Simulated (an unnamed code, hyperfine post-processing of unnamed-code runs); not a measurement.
# Sr2Fe2S2OF2: paramagnetic NMR shifts

How far does Fe shift the 19F, 17O and 87Sr resonances of Sr2Fe2S2OF2 at 340 K?

Main program and level: unnamed code; DFT, PBEsol+U, plane-wave PAW, default files (PAW set soft_2), collinear spin, scalar-relativistic.

In doubt: where a d or f shell is part filled, a hybrid can land on a higher state (unnamed code), so the values of those runs are not to be relied on.

### Step 1. Set-up

Symmetry: I4/mmm, No. 139, tetragonal system. The conventional cell has a = 4.040 Å, b = 4.040 Å, c = 17.998 Å, α = 90.00°, β = 90.00°, γ = 90.00°. Nearest to Sr lie 4 F at 2.47 Å and 1 O at 3.09 Å and 4 S at 3.18 Å. Nearest to Fe lie 2 O at 2.02 Å and 4 S at 2.64 Å. Nearest to S lie 4 Fe at 2.64 Å and 4 Sr at 3.18 Å. Nearest to F lie 4 Sr at 2.47 Å. Nearest to O lie 4 Fe at 2.02 Å and 2 Sr at 3.09 Å. Farther neighbours and most contacts between anions are not listed.

The cell is an entry of the Crystallography Open Database; it need not be the form that is stable at ambient conditions. The atoms were relaxed beforehand at this level of theory at fixed cell, with all moments parallel.

### Step 2. The ferromagnetic state

The hyperfine field is read from the state with all Fe moments parallel, which stands for the saturated paramagnet. A Hubbard U holds the open shell closer to the ion than the plain functional does, which changes how much spin reaches the ligands.

The input, input.yaml:

```yaml
crystal:
  lattice:
    - [-2.02, 2.02, 8.999]
    - [2.02, -2.02, 8.999]
    - [2.02, 2.02, -8.999]
  atoms:
    - { symbol: Sr, position: [0.3285286039, 0.3285286039, 0.0] }
    - { symbol: Sr, position: [0.6714713961, 0.6714713961, 0.0] }
    - { symbol: Fe, position: [0.5, 0.0, 0.5], spin: 4.0 }
    - { symbol: Fe, position: [0.0, 0.5, 0.5], spin: 4.0 }
    - { symbol: S, position: [0.9058020543, 0.9058020543, 0.0] }
    - { symbol: S, position: [0.0941979457, 0.0941979457, 0.0] }
    - { symbol: F, position: [0.75, 0.25, 0.5] }
    - { symbol: F, position: [0.25, 0.75, 0.5] }
    - { symbol: O, position: [0.5, 0.5, 0.0] }
magnetization:
  spin_polarized: true
kpoints:
  mp_grid: { grid: [7, 7, 7] }
scf:
  lower_state_search: "off"
  occupations: { method: fermi_dirac, width: 0.02 }
hamiltonian:
  xc: pbesol
  hubbard: [{ species: Fe, l: d, u_eff: 4 }]
output:
  efg:
    contact_densities: true
    quadrupole_moments_barn: { Sr: 0.305, S: -0.0694, O: -0.02558 }
  forces: false
  write_density: true
  write_potential: true
  elf: true
  volumetric_format: npy
```

On the command line:

```
> dft run input.yaml --threads 4 --pin off --max-ram 8192MiB --backend cpu --events-out ev --progress --plain --runs-dir out
```

Numbers of over 12 decimals in the logs are rounded to 6 here.

The log of the run:

```text
[a pick of lines, long numbers rounded; other set-up, energy and force rows are left out]
Functional definition: PBEsol
Crystal: 9 atoms, lattice volume = 146.878 Å³
Basis set: ecut = 420 eV, 2899 PW (Γ), FFT grids on a1−a2, a2, a1+a3
Symmetry: 16 space group operations
Magnetic group: BNS 139.531 (UNI 1191), of the structure as read, at distance tolerance 5.3e-5 Å
k-points: 40 of 343
Functional: x = pbesol(κ = 0.804, μ = 0.123457), c = pbesol(β = 0.046)
SCF iter   1: F=—  HF=-19904.346561 eV  |F-HF|=—  |Δ(HF+E_count)|=         —  Δρ=4.51e-1 (↑2.62e-1 ↓4.51e-1)  dr2=1.76e3  dr2_m=3.57e1  M=0.772 μB ∫|m|=0.815 μB  β_m=0.30  ethr=3.10e-3  ⟨swp⟩=10.3  Hψ=22798  notcnv=0  defer=1
preconditioner: auto → Kerker (q_TF=auto, 2.486 Å⁻¹)  [metal: Δε(μ)=0.009 eV  Ē_g=13.677 eV  σ=0.020 eV  W_gap=0.11  n_scr=42 (ndim 8)  ℏωp=24.5 eV  f_vac=0.000  D(μ)=5.65/eV (n_scr^D=50)]
SCF iter   2: F=—  HF=-19836.150715 eV  |F-HF|=—  |Δ(HF+E_count)|=    6.82e1  Δρ=1.34e-1 (↑1.34e-1 ↓1.26e-1)  dr2=6.04e1  dr2_m=2.03e-1  M=8.016 μB ∫|m|=8.131 μB  β_m=0.30  ethr=3.10e-3  ⟨swp⟩=5.4  Hψ=14948  notcnv=0  defer=513
SCF iter   3: F=—  HF=-19823.956362 eV  |F-HF|=—  |Δ(HF+E_count)|=    1.22e1  Δρ=6.14e-2 (↑5.31e-2 ↓6.14e-2)  dr2=1.53e1  dr2_m=1.69e-1  M=8.000 μB ∫|m|=8.040 μB  β_m=0.30  ethr=3.10e-3  ⟨swp⟩=4.4  Hψ=11115  notcnv=0  defer=473
SCF iter   4: F=—  HF=-19822.044584 eV  |F-HF|=—  |Δ(HF+E_count)|=    1.91e0  Δρ=3.12e-2 (↑2.16e-2 ↓3.12e-2)  dr2=7.33e0  dr2_m=1.60e-1  M=8.000 μB ∫|m|=8.028 μB  β_m=0.42  ethr=3.10e-3  ⟨swp⟩=2.6  Hψ=9213  notcnv=0  defer=536
SCF iter   5: F=—  HF=-19821.862186 eV  |F-HF|=—  |Δ(HF+E_count)|=   1.82e-1  Δρ=2.02e-2 (↑9.86e-3 ↓2.02e-2)  dr2=4.77e0  dr2_m=1.14e-1  M=7.999 μB ∫|m|=8.034 μB  β_m=0.63  ethr=3.10e-3  ⟨swp⟩=2.1  Hψ=8362  notcnv=0  defer=532
SCF iter   6: F=—  HF=-19822.066858 eV  |F-HF|=—  |Δ(HF+E_count)|=   2.05e-1  Δρ=1.31e-2 (↑1.18e-2 ↓1.31e-2)  dr2=2.22e0  dr2_m=1.12e-2  M=7.991 μB ∫|m|=8.021 μB  β_m=0.66  ethr=3.10e-3  ⟨swp⟩=3.6  Hψ=7819  notcnv=0  defer=538
SCF iter   7: F=—  HF=-19821.555550 eV  |F-HF|=—  |Δ(HF+E_count)|=   5.11e-1  Δρ=1.04e-2 (↑4.30e-3 ↓1.04e-2)  dr2=7.37e-1  dr2_m=3.31e-2  M=8.000 μB ∫|m|=8.027 μB  β_m=0.71  ethr=2.64e-3  ⟨swp⟩=3.5  Hψ=7240  notcnv=0  defer=487
SCF iter   8: F=—  HF=-19821.601059 eV  |F-HF|=—  |Δ(HF+E_count)|=   4.55e-2  Δρ=4.91e-3 (↑3.57e-3 ↓4.91e-3)  dr2=5.78e-1  dr2_m=5.02e-3  M=8.000 μB ∫|m|=8.023 μB  β_m=0.86  ethr=8.77e-4  ⟨swp⟩=2.6  Hψ=4765  notcnv=0  defer=488
SCF iter   9: F=—  HF=-19821.431635 eV  |F-HF|=—  |Δ(HF+E_count)|=   1.69e-1  Δρ=3.75e-3 (↑1.60e-3 ↓3.75e-3)  dr2=4.05e-2  dr2_m=3.77e-3  M=8.000 μB ∫|m|=8.019 μB  β_m=0.93  ethr=6.88e-4  ⟨swp⟩=5.4  Hψ=7904  notcnv=0  defer=478
SCF iter  10: F=—  HF=-19821.438893 eV  |F-HF|=—  |Δ(HF+E_count)|=   7.26e-3  Δρ=2.07e-3 (↑1.59e-3 ↓2.07e-3)  dr2=1.07e-2  dr2_m=6.75e-4  M=8.000 μB ∫|m|=8.022 μB  β_m=0.83  ethr=4.83e-5  ⟨swp⟩=5.1  Hψ=8868  notcnv=0  defer=472
[...]
SCF iter  12: F=—  HF=-19821.439083 eV  |F-HF|=—  |Δ(HF+E_count)|=   8.19e-5  Δρ=2.75e-4 (↑2.39e-4 ↓2.75e-4)  dr2=2.78e-4  dr2_m=1.40e-5  M=8.000 μB ∫|m|=8.022 μB  β_m=0.93  ethr=1.51e-6  ⟨swp⟩=2.0  Hψ=6855  notcnv=0  defer=470
SCF iter  13: F=—  HF=-19821.439137 eV  |F-HF|=—  |Δ(HF+E_count)|=   5.42e-5  Δρ=1.40e-4 (↑1.28e-4 ↓1.40e-4)  dr2=5.79e-5  dr2_m=2.54e-6  M=8.000 μB ∫|m|=8.023 μB  β_m=0.85  ethr=3.31e-7  ⟨swp⟩=2.1  Hψ=7484  notcnv=0  defer=470
SCF iter  14: F=—  HF=-19821.439395 eV  |F-HF|=—  |Δ(HF+E_count)|=   2.58e-4  Δρ=5.66e-5 (↑2.89e-5 ↓5.66e-5)  dr2=7.54e-6  dr2_m=6.41e-7  M=8.000 μB ∫|m|=8.022 μB  β_m=0.92  ethr=6.90e-8  ⟨swp⟩=2.0  Hψ=7211  notcnv=0  defer=470
SCF iter  15: F=—  HF=-19821.439398 eV  |F-HF|=—  |Δ(HF+E_count)|=   3.25e-6  Δρ=2.60e-5 (↑1.47e-5 ↓2.60e-5)  dr2=1.43e-6  dr2_m=1.46e-7  M=8.000 μB ∫|m|=8.022 μB  β_m=0.96  ethr=8.98e-9  ⟨swp⟩=2.0  Hψ=6767  notcnv=0  defer=470
SCF iter  16: F=—  HF=-19821.439399 eV  |F-HF|=—  |Δ(HF+E_count)|=   7.58e-7  Δρ=1.37e-5 (↑1.15e-5 ↓1.37e-5)  dr2=5.66e-7  dr2_m=1.94e-8  M=8.000 μB ∫|m|=8.022 μB  β_m=0.89  ethr=1.70e-9  ⟨swp⟩=2.0  Hψ=7383  notcnv=0  defer=470
iter 17 met the thresholds in force, and the SCF goes on: an eigenvalue changes by 0.76 meV, over its tolerance of 0.50 meV (output.eigenvalues, Limitations)
SCF iter  17: F=-19821.439399 eV  HF=-19821.439399 eV  |F-HF|=5.01e-8  |Δ(HF+E_count)|=   7.93e-8  Δρ=4.86e-6 (↑4.04e-6 ↓4.86e-6)  dr2=8.65e-8  dr2_m=3.36e-9  M=8.000 μB ∫|m|=8.022 μB  β_m=0.94  ethr=1.19e-10  ⟨swp⟩=11.8  Hψ=23473  notcnv=0
iter 18 met the thresholds in force, and the SCF goes on: an eigenvalue changes by 0.21 meV, over its tolerance of 0.07 meV (output.eigenvalues, Limitations)
SCF iter  18: F=-19821.439399 eV  HF=-19821.439399 eV  |F-HF|=8.57e-9  |Δ(HF+E_count)|=   2.44e-9  Δρ=2.04e-6 (↑1.42e-6 ↓2.04e-6)  dr2=1.49e-8  dr2_m=5.12e-10  M=8.000 μB ∫|m|=8.022 μB  β_m=1.00  ethr=1.03e-10  ⟨swp⟩=1.0  Hψ=10354  notcnv=0
SCF iter  19: F=-19821.439399 eV  HF=-19821.439399 eV  |F-HF|=8.47e-8  |Δ(HF+E_count)|=   1.95e-8  Δρ=4.15e-6 (↑3.82e-6 ↓4.15e-6)  dr2=8.48e-8  dr2_m=5.00e-10  M=8.000 μB ∫|m|=8.022 μB  ethr=1.78e-11  ⟨swp⟩=1.0  Hψ=12264  notcnv=0
SCF 1 converged in 19 iterations: F = -19821.439399 eV  dr2 = 8.48e-8
SCF converged after 19 iterations
an eigenvalue changed by more than its tolerance at an iteration that met the thresholds in force, so the SCF went on 2 times, its first undamped step at iteration 18: the last check found none over its tolerance
Magnetization: 8.0000 μB (46.0000 up, 38.0000 down)
Absolute magnetization: 8.0221 μB (∫|ρ↑−ρ↓|, with the PAW one-centre terms)
Per-site moments (μB) at R_I (Å): [(0.00617773, 1.016959), (0.00617773, 1.016959), (3.296528, 0.83325), (3.296528, 0.83325), (0.133551, 1.087835), (0.133551, 1.087835), (0.00307918, 1.016959), (0.00307918, 1.016959), (0.210325, 0.83325)]
Free energy (F): -19821.439399 eV
Fermi energy:    9.276495 eV
--- PAW observables at the nuclei: V_zz in 10²¹ V/m², potentials from the cell's mean, atoms counted from 1 ---
  atom   1  Sr V_zz =    +1.152385   η = 0.0000   by run symmetry: allowed   C_q = +8.4987 MHz
            electrostatic potential = -5510.232894 V   contact ρ = 400379.682763 e/Å³   contact ρ_s (e/Å³): all electrons +0.357286, valence +0.355986
  atom   2  Sr V_zz =    +1.152385   η = 0.0000   by run symmetry: allowed   C_q = +8.4987 MHz
            electrostatic potential = -5510.232894 V   contact ρ = 400379.682763 e/Å³   contact ρ_s (e/Å³): all electrons +0.357286, valence +0.355986
  atom   3  Fe V_zz =   +12.012626   η = 0.0671   by run symmetry: allowed
            electrostatic potential = -3203.609454 V   contact ρ = 100334.161200 e/Å³   contact ρ_s (e/Å³): all electrons -3.099165, valence +5.601506
  atom   4  Fe V_zz =   +12.012626   η = 0.0671   by run symmetry: allowed
            electrostatic potential = -3203.609454 V   contact ρ = 100334.161200 e/Å³   contact ρ_s (e/Å³): all electrons -3.099165, valence +5.601506
  atom   5  S  V_zz =    -3.230029   η = 0.0000   by run symmetry: allowed   C_q = +5.4203 MHz
            electrostatic potential = -1635.767667 V   contact ρ = 19698.971892 e/Å³   contact ρ_s (e/Å³): all electrons +1.528397, valence +1.558525
  atom   6  S  V_zz =    -3.230029   η = 0.0000   by run symmetry: allowed   C_q = +5.4203 MHz
            electrostatic potential = -1635.767667 V   contact ρ = 19698.971892 e/Å³   contact ρ_s (e/Å³): all electrons +1.528397, valence +1.558525
  atom   7  F  V_zz =    +0.881901   η = 0.0000   by run symmetry: allowed
            electrostatic potential = -740.060532 V   contact ρ = 3109.106738 e/Å³   contact ρ_s (e/Å³): all electrons +0.033390, valence +0.040569
  atom   8  F  V_zz =    +0.881901   η = 0.0000   by run symmetry: allowed
            electrostatic potential = -740.060532 V   contact ρ = 3109.106738 e/Å³   contact ρ_s (e/Å³): all electrons +0.033390, valence +0.040569
  atom   9  O  V_zz =    -4.163555   η = 0.0000   by run symmetry: allowed   C_q = +2.5752 MHz
            electrostatic potential = -623.427650 V   contact ρ = 2143.375030 e/Å³   contact ρ_s (e/Å³): all electrons +1.883826, valence +2.210120
--- Band table (eV; the first three rows and the last of 80) ---
  k-point 0 ↑: bands = ["-79.9617", "-79.9514", "-47.0605", "-47.0605", "-45.6986", "-45.6986", "-45.6347", "-45.6240", "-24.9926", "-24.9410", "-14.3084", "-13.8684", "-10.0991", "-7.0632", "-7.0632", "-7.0367", "-6.9327", "-6.9327", "-6.8059", "-3.4086", "-2.7510", "2.6487", "3.1613", "3.1613", "3.1693", "3.7098", "3.7454", "3.7454", "3.9573", "3.9656", "3.9656", "4.0716", "4.1550", "4.1550", "4.6721", "4.7986", "4.9187", "4.9187", "5.1570", "5.4906", "6.9100", "7.4582", "7.4582", "7.8958", "8.5033", "8.5033", "11.8196", "12.1445", "12.4173", "13.8988", "14.7099", "14.8463", "14.9760", "15.5704", "15.5812", "16.0896"]
  k-point 1 ↑: bands = ["-79.9606", "-79.9523", "-47.0670", "-47.0543", "-45.7049", "-45.6931", "-45.6336", "-45.6250", "-24.9808", "-24.9390", "-14.2913", "-13.9370", "-9.9872", "-7.1573", "-7.0309", "-7.0091", "-6.9869", "-6.9754", "-6.7411", "-3.3116", "-2.7080", "2.4643", "2.7378", "2.9063", "3.2417", "3.3146", "3.5690", "3.6609", "3.7220", "3.9449", "3.9823", "4.1324", "4.1378", "4.1842", "4.6563", "4.9165", "5.1389", "5.2516", "5.5473", "5.6214", "6.7504", "7.4944", "7.6159", "7.8186", "7.9055", "8.3831", "12.7287", "13.1230", "13.2823", "13.9503", "14.2024", "14.6287", "14.8016", "15.1621", "15.2059", "15.3399"]
  k-point 2 ↑: bands = ["-79.9585", "-79.9546", "-47.0814", "-47.0403", "-45.7187", "-45.6804", "-45.6313", "-45.6272", "-24.9544", "-24.9345", "-14.2519", "-14.0851", "-9.7223", "-7.2085", "-7.0851", "-7.0698", "-7.0117", "-6.8984", "-6.7528", "-3.0872", "-2.6807", "1.5702", "1.6350", "2.4623", "3.1658", "3.4978", "3.5791", "3.7203", "3.7811", "3.8189", "4.2510", "4.2681", "4.2992", "4.4218", "4.4399", "4.8793", "5.0237", "5.0592", "5.7844", "6.1473", "6.6599", "6.9050", "7.3429", "8.1160", "8.1906", "8.5585", "12.8306", "14.0910", "14.8128", "14.8278", "14.8597", "14.9384", "14.9957", "15.2258", "15.3447", "15.6544"]
  k-point 39 ↓: bands = ["-75.8647", "-75.8550", "-42.4255", "-42.4251", "-41.9885", "-41.9881", "-41.9675", "-41.9562", "-24.9795", "-24.9334", "-14.2936", "-13.8989", "-9.4097", "-7.0853", "-7.0399", "-7.0049", "-6.9589", "-6.9222", "-6.7815", "-3.0466", "-2.5150", "3.4803", "3.7773", "3.7837", "4.0566", "4.2616", "4.4761", "4.8303", "4.8546", "4.9599", "5.3189", "6.8252", "6.8526", "7.0447", "7.4783", "7.6639", "7.8784", "7.9212", "10.0166", "11.1141", "11.4181", "11.5244", "12.0062", "12.1568", "12.4876", "12.5222", "12.9239", "13.3186", "13.3758", "14.2348", "14.2767", "15.0483", "15.2073", "15.3476", "15.4662", "15.5230"]
Occupation matrices written to <dir>
```

The job ended after 31 s (4 threads of Arm Neoverse V1, shared host; peak memory 0.99 GiB; 1.9 min of CPU time).

The cell holds 8.00 μB on 2 Fe, so S = 2.00. The contact field is B = (2μ₀/3) μB ρ_s, 7.769 T for 1 e/Å³, and A_iso = γB/(2πS) sums over all ions. The valence part leaves out the polarisation of the shells that the files keep in the core (H has none; for Li and Na most or all inner electrons count as valence):

```tsv
site	atom	atoms in cell	links to Fe	field (T)	valence part (T)	A_iso (MHz)
F	7	2	no Fe within 3.2 Å	0.259	0.315	5.20
O	9	1	bonded to 4 Fe at 2.02 Å	14.6	17.2	-42.3
Sr	1	2	12 Fe through links of 78° (8), 90° (4) and 140° (8)	2.78	2.77	-2.57
S	5	2	bonded to 4 Fe at 2.64 Å	11.9	12.1	19.4
```

### Step 3. Spin flips

Above the ordering point the moments are not free: their couplings set the Weiss constant, which scales every shift. Reversing one ion measures these couplings, and shows at once how much of each shift that ion sends.

input.yaml, the sections that differ from step 2:

```yaml
crystal:
  lattice:
    - [-2.02, 2.02, 8.999]
    - [2.02, -2.02, 8.999]
    - [2.02, 2.02, -8.999]
  atoms:
    - { symbol: Sr, position: [0.3285286039, 0.3285286039, 0.0] }
    - { symbol: Sr, position: [0.6714713961, 0.6714713961, 0.0] }
    - { symbol: Fe, position: [0.5, 0.0, 0.5], spin: -3.3 }
    - { symbol: Fe, position: [0.0, 0.5, 0.5], spin: 3.3 }
    - { symbol: S, position: [0.9058020543, 0.9058020543, 0.0] }
    - { symbol: S, position: [0.0941979457, 0.0941979457, 0.0] }
    - { symbol: F, position: [0.75, 0.25, 0.5] }
    - { symbol: F, position: [0.25, 0.75, 0.5] }
    - { symbol: O, position: [0.5, 0.5, 0.0] }
output:
  efg:
    contact_densities: true
    quadrupole_moments_barn: { Sr: 0.305, S: -0.0694, O: -0.02558 }
  forces: false
# magnetization, kpoints, scf, hamiltonian: as in step 2
```

The log of the run:

```text
[a pick of lines, long numbers rounded; other set-up, energy and force rows are left out]
[...]
atom   1  Sr V_zz =    +1.195204   η = 0.0000   by run symmetry: allowed   C_q = +8.8145 MHz
[...]
atom   2  Sr V_zz =    +1.195204   η = 0.0000   by run symmetry: allowed   C_q = +8.8145 MHz
[...]
atom   3  Fe V_zz =   +12.690173   η = 0.1611   by run symmetry: allowed
[...]
atom   4  Fe V_zz =   +12.689814   η = 0.1611   by run symmetry: allowed
[...]
atom   5  S  V_zz =    -2.465124   η = 0.0000   by run symmetry: allowed   C_q = +4.1367 MHz
[...]
atom   6  S  V_zz =    -2.465124   η = 0.0000   by run symmetry: allowed   C_q = +4.1367 MHz
[...]
atom   7  F  V_zz =    +0.874324   η = 0.0000   by run symmetry: allowed
[...]
atom   8  F  V_zz =    +0.874324   η = 0.0000   by run symmetry: allowed
[...]
atom   9  O  V_zz =    -4.636180   η = 0.0000   by run symmetry: allowed   C_q = +2.8676 MHz
[...]
Occupation matrices written to <dir>
```

The job ended after 34 s (4 threads; peak memory 1.2 GiB).

The parallel state has -19821.4394 eV at zero smearing. Each flip reverses one ion with all its periodic images. It gives an energy and, by half the change of the contact field, the share of that set of ions in each shift at 340 K (ppm; atoms of one site can get unlike shares):

```tsv
atom reversed	energy (eV)	change (meV)	F	O	Sr	S
Fe3	-19821.5664	-127.0	513	28900	5480	23500
```

In mean-field theory Θ = ΔE (S + 1) / (6 S k_B): Θ = -368 K. Couplings between an ion and its own images are missing, but in this cell they lie beyond the nearest magnetic neighbours. Θ = 0 is used for the shifts.

### Step 4. Other levels of theory

Spin transfer to the ligands hangs on how far the functional delocalises the open shell, so other levels show how much the fields depend on it.

Contact fields (T) with all moments parallel; times on 4 threads of Arm Neoverse V1, shared host. B3LYP ran on a 5×5×5 mesh, against 7×7×7 for the first row.

```tsv
level	moment (μB)	time	F	O	Sr	S
PBEsol +U Fe 4 eV	8.00	31 s	0.259	14.6	2.78	11.9
PBEsol +U Fe 3 eV	8.00	26 s	0.287	15.3	2.98	12.4
LDA +U Fe 3 eV	8.00	23 s	0.283	14.7	3.12	12.4
B3LYP (in doubt)	8.00	4.8 min	0.272	17.0	2.76	13.3
```

### Step 5. From fields to shifts

The shift is δ = B · g μB (S + 1) / (3 k_B (T − Θ)) with g = 2; at 340 K and Θ = 0 K one tesla gives 3951 ppm. The anisotropy is a sum over point dipoles on the Fe ions, scaled alike; on atoms bound to Fe, spin in their own p shell adds an anisotropy that this leaves out.

```tsv
site	nucleus	δ_iso (ppm)	with the calculated Θ	reduced anisotropy (ppm)	asymmetry
F	19F	1030	492	1680	0.00
O	17O	57800	27800	-8710	0.00
Sr	87Sr	11000	5260	1570	0.00
S	33S	46900	22500	22	0.00
```

The reduced anisotropy is δ_zz − δ_iso, with zz the principal value farthest from δ_iso. The Weiss constant adds its own doubt: exchange couplings from semilocal functionals with a U can miss even their sign, and a Θ lower by 100 K would lower every shift by 23 %.

19F MAS at 9.4 T (376.7 MHz), 60 kHz, 340 K; contact and dipolar shift alone, no orbital or quadrupolar part; lines under 1.5 % of the strongest are left out. Lines of the NMR spectrum (strongest = 100):

```tsv
position (ppm)	label	intensity
-89.8	F -7	4.9
69.5	F -6	19
228.7	F -5	65
388.0	F -4	100
547.2	F -3	69
706.5	F -2	48
865.8	F -1	16
1025.0	F centre	31
1184.3	F +1	41
1343.6	F +2	23
1502.8	F +3	22
1662.1	F +4	34
1821.4	F +5	13
1980.6	F +6	25
2139.9	F +7	26
2299.2	F +8	25
2458.4	F +9	17
2617.7	F +10	9.5
2777.0	F +11	4.2
2936.2	F +12	1.6
```

### Step 6. Results

- spin of Fe: 2.00
- Weiss constant, mean field (rough, not used): -368 K
- 19F contact shift at 340 K, Θ = 0 K: 1030 ppm
- 17O contact shift at 340 K, Θ = 0 K: 57800 ppm
- 87Sr contact shift at 340 K, Θ = 0 K: 11000 ppm
- 33S contact shift at 340 K, Θ = 0 K: 46900 ppm

**Reading.** At 340 K the Fe moments shift 19F on F by 1030 ppm, 17O on O by 57800 ppm, 87Sr on Sr by 11000 ppm and 33S on S by 46900 ppm, scaled with a pure Curie law. No measured Weiss constant is at hand, and the one from single flips is too rough to scale with, so the shifts are given for a pure Curie law; the couplings found are strong, so their size is uncertain by a factor of two or more. The calculated Θ of -368 K would multiply them by 0.48. Over the levels shown that keep the moment and carry no mark, the field at F runs from 0.259 T (PBEsol +U Fe 4 eV) to 0.287 T (PBEsol +U Fe 3 eV). 2 further runs of this session (trial settings, or flips that did not finish) are not shown. All this holds only well above the ordering temperature and the strongest exchange, neither of which is computed. The orbital (chemical) shift and the pseudocontact shift from g anisotropy are not included. The moment is taken as spin only; Fe in this state can carry an orbital part, which raises the real effective moment. Couplings this strong may order the moments above this temperature, where no paramagnetic shift is seen. For anions bound to the magnetic ion the point-dipole anisotropy lacks the spin in their own p orbitals, and their lines are broad and relax fast. The dipole sum is for a spherical crystallite; bulk susceptibility, which broadens real lines, and quadrupolar couplings are left out.

[Logs are printed without paths, hosts, clocks, repeated set-up lines and the standing remarks that a program may print on its own settings, such as how far it seeks lower states.]

[Hosts, paths, dates, database ids (printed as entryN), source tags and the programs' standing remarks are cut or masked in the printed files.]
